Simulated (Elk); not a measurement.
**Magnetic state of FeP from several starts**

Aim: find out whether FeP carries moments, and which collinear order costs least.

Program: Elk 11.2.3 (patched build). Level of theory: PBE; all-electron APW+lo, Dirac cores, scalar-relativistic bands. Results are calculated unless marked as measured.

**Measured values to reproduce.**

For FeP, MnP-type orthorhombic, helimagnetic (earlier literature work), “Anisotropic hyperfine interactions in FeP studied by 57Fe Mossbauer spectroscopy and 31P NMR” (2015, arxiv:1509.06953) quotes earlier work: moment (Fe2 moment in the two-site helical model) 0.46 μB [literature value from one of two magnetic models that the neutron data could not …].

This is a report of a sequence of runs, with most program output left out.

### Step 1. Starting point

It takes space group Pnma (No. 62, orthorhombic). Conventional cell: a = 5.187 Å, b = 3.093 Å, c = 5.793 Å, α = 90.00°, β = 90.00°, γ = 90.00°. Fe has 6 P at 2.26 to 2.35 Å nearest. Nearest to P lie 6 Fe at 2.26 to 2.35 Å. Farther neighbours are not listed.

### Step 2. Run 1 (ferro ++++)

The parallel start comes first: it fits the smallest cell, keeps the most symmetry and shows whether parallel moments form.

Moments are seeded by fields in the spheres (the last three columns under atoms), set against the wanted direction and reduced each loop.

elk.in

```
tasks
  0
  33
  73

xctype
  20

rgkmax
  7.0

nempty
  8

swidth
  0.001837

reducebf
  0.5

epsengy
  1e-05

maxscl
  100

lmaxi
  3

spinpol
  .true.

sppath
  './'

avec
  9.80200940843 0.00000000000 0.00000000000
  0.00000000000 5.84492290347 0.00000000000
  0.00000000000 0.00000000000 10.94718343996

atoms
  2
  'Fe.in'
  4
  0.9950000000 0.7500000000 0.2000000000   0.000000 0.000000 -0.140000
  0.0050000000 0.2500000000 0.8000000000   0.000000 0.000000 -0.140000
  0.5050000000 0.2500000000 0.7000000000   0.000000 0.000000 -0.140000
  0.4950000000 0.7500000000 0.3000000000   0.000000 0.000000 -0.140000
  'P.in'
  4
  0.8100000000 0.7500000000 0.5700000000   0.000000 0.000000 0.000000
  0.1900000000 0.2500000000 0.4300000000   0.000000 0.000000 0.000000
  0.6900000000 0.2500000000 0.0700000000   0.000000 0.000000 0.000000
  0.3100000000 0.7500000000 0.9300000000   0.000000 0.000000 0.000000

ngridk
  8 12 6

plot3d
  0 0 0
  1 0 0
  0 1 0
  0 0 1
  26 16 29
```

Launch:

```
$ OMP_NUM_THREADS=16 elk
```

The job ended after 8.9 min (16 threads of Arm Neoverse V1, shared host; peak memory 1.9 GiB).

Spin moment in the muffin-tin sphere by atom:

```tsv
atom	spin moment in the muffin-tin sphere (μB)
Fe1	0.464
Fe2	0.464
Fe3	0.464
Fe4	0.464
P5	-0.022
P6	-0.022
P7	-0.022
P8	-0.022
```

Read from the output:

| Property | Result |
| --- | --- |
| density of states at the Fermi level | 3.752 states/eV/cell |
| moment between the spheres | -0.0504 μB |
| magnetization | 1.717 μB |
| final state | ferromagnetic |

After 20 cycles the largest moment stands at 0.464 μB.

### Step 3. Run 2 (antiferro +-+-)

Reversing part of the moments tests the sign of the couplings between them.

Changes to elk.in since step 2:

```diff
@@ -2,4 +2,2 @@
   0
-  33
-  73
 
@@ -45,5 +43,5 @@
   0.9950000000 0.7500000000 0.2000000000   0.000000 0.000000 -0.140000
-  0.0050000000 0.2500000000 0.8000000000   0.000000 0.000000 -0.140000
+  0.0050000000 0.2500000000 0.8000000000   0.000000 0.000000 0.140000
   0.5050000000 0.2500000000 0.7000000000   0.000000 0.000000 -0.140000
-  0.4950000000 0.7500000000 0.3000000000   0.000000 0.000000 -0.140000
+  0.4950000000 0.7500000000 0.3000000000   0.000000 0.000000 0.140000
   'P.in'
@@ -57,8 +55 @@
   8 12 6
-
-plot3d
-  0 0 0
-  1 0 0
-  0 1 0
-  0 0 1
-  26 16 29
```

Launch:

```
$ OMP_NUM_THREADS=16 elk
```

Elapsed: 8.3 min, on 16 threads; peak memory 1.9 GiB.

Spin moment in the muffin-tin sphere by atom:

```tsv
atom	spin moment in the muffin-tin sphere (μB)
Fe1	0.726
Fe2	-0.726
Fe3	0.726
Fe4	-0.726
P5	0.000
P6	0.000
P7	0.000
P8	0.000
```

This step gave:

```
density of states at the Fermi level : 1.915 states/eV/cell
moment between the spheres           : 0 μB
magnetization                        : 0 μB
final state                          : antiferromagnetic
```

It lies 17.5 meV a seeded atom under the first start, and its largest moment is 0.726 μB against 0.464 μB.

### Step 4. Run 3 (no spin polarisation)

A run without seeds gives the energy of the state without moments.

Changes to elk.in since step 3:

```diff
@@ -15,5 +15,2 @@
 
-reducebf
-  0.5
-
 epsengy
@@ -26,5 +23,2 @@
   3
-
-spinpol
-  .true.
 
@@ -42,6 +36,6 @@
   4
-  0.9950000000 0.7500000000 0.2000000000   0.000000 0.000000 -0.140000
-  0.0050000000 0.2500000000 0.8000000000   0.000000 0.000000 0.140000
-  0.5050000000 0.2500000000 0.7000000000   0.000000 0.000000 -0.140000
-  0.4950000000 0.7500000000 0.3000000000   0.000000 0.000000 0.140000
+  0.9950000000 0.7500000000 0.2000000000   0.000000 0.000000 0.000000
+  0.0050000000 0.2500000000 0.8000000000   0.000000 0.000000 0.000000
+  0.5050000000 0.2500000000 0.7000000000   0.000000 0.000000 0.000000
+  0.4950000000 0.7500000000 0.3000000000   0.000000 0.000000 0.000000
   'P.in'
```

Launch:

```
$ OMP_NUM_THREADS=16 elk
```

It took 54 s on 16 threads; peak memory 0.65 GiB; 14 min of CPU time.

Read from the output:

```yaml
density_of_states_at_the_fermi_level: 8.569 states/eV/cell
final_state: non-magnetic (no spin polarisation)
```

It lies 26.5 meV a seeded atom over the first start.

### Step 5. Energies of the orders

These are free energies at a smearing of 0.05 eV, so its entropy term is in the differences. They are divided by the number of seeded atoms, so that cells of unlike size compare.

Orders:

```tsv
start	final state	typed order kept	energy over the lowest (meV a seeded atom)	largest sphere moment (μB)	net moment (μB a primitive cell)	DOS at the Fermi level (states/eV a primitive cell)	mesh matched	CPU time (s)
ferro ++++	ferromagnetic	yes	17.51	0.4635	1.717	3.752	yes	8207
antiferro +-+-	antiferromagnetic	yes	0	0.7265	0	1.915	yes	7529
no spin polarisation	non-magnetic	-	44.04	0	0	8.569	yes	832.9
```

### Step 6. Summary of results

```
lowest state found                 : antiferromagnetic (typed antiferro +-+-)
largest site moment                : 0.726 μB
next state                         : ferromagnetic, 17.5 meV a seeded atom higher
energy gained by spin polarisation : 44.0 meV a seeded atom
```

**Reading.** The lowest state found is antiferromagnetic, reached from the start antiferro +-+-, with moments up to 0.726 μB. The next state costs 18 meV a seeded atom. This is the lowest of 3 finished starts, no proof of the ground state. Computed site moments are spin alone, inside the muffin-tin sphere; measured ones also hold the orbital part and what lies outside the sphere, and fluctuations can lower them.

Calculation against experiment:

```
        quantity  measured             PBE
moment (Fe) (μB)      0.46  0.73 (+57.9 %)
```

Measured values from arxiv:1509.06953 (2015).

**Verdict.** The moment is off by +57.9 %. No cell relaxation is part of this session.

[Logs and program files are shortened in this print: banners, set-up blocks, solver, clock and traceback lines can be left out without a mark of their own.]

[Logs are printed without paths, hosts, clocks, repeated set-up lines and the standing remarks that a program may print on its own settings, such as how far it seeks lower states.]

[Hosts, paths, dates, database ids (printed as entryN), source tags and the programs' standing remarks are cut or masked in the printed files.]

[Where a cell is said to come from a database of computed structures, the database is the Materials Project.]
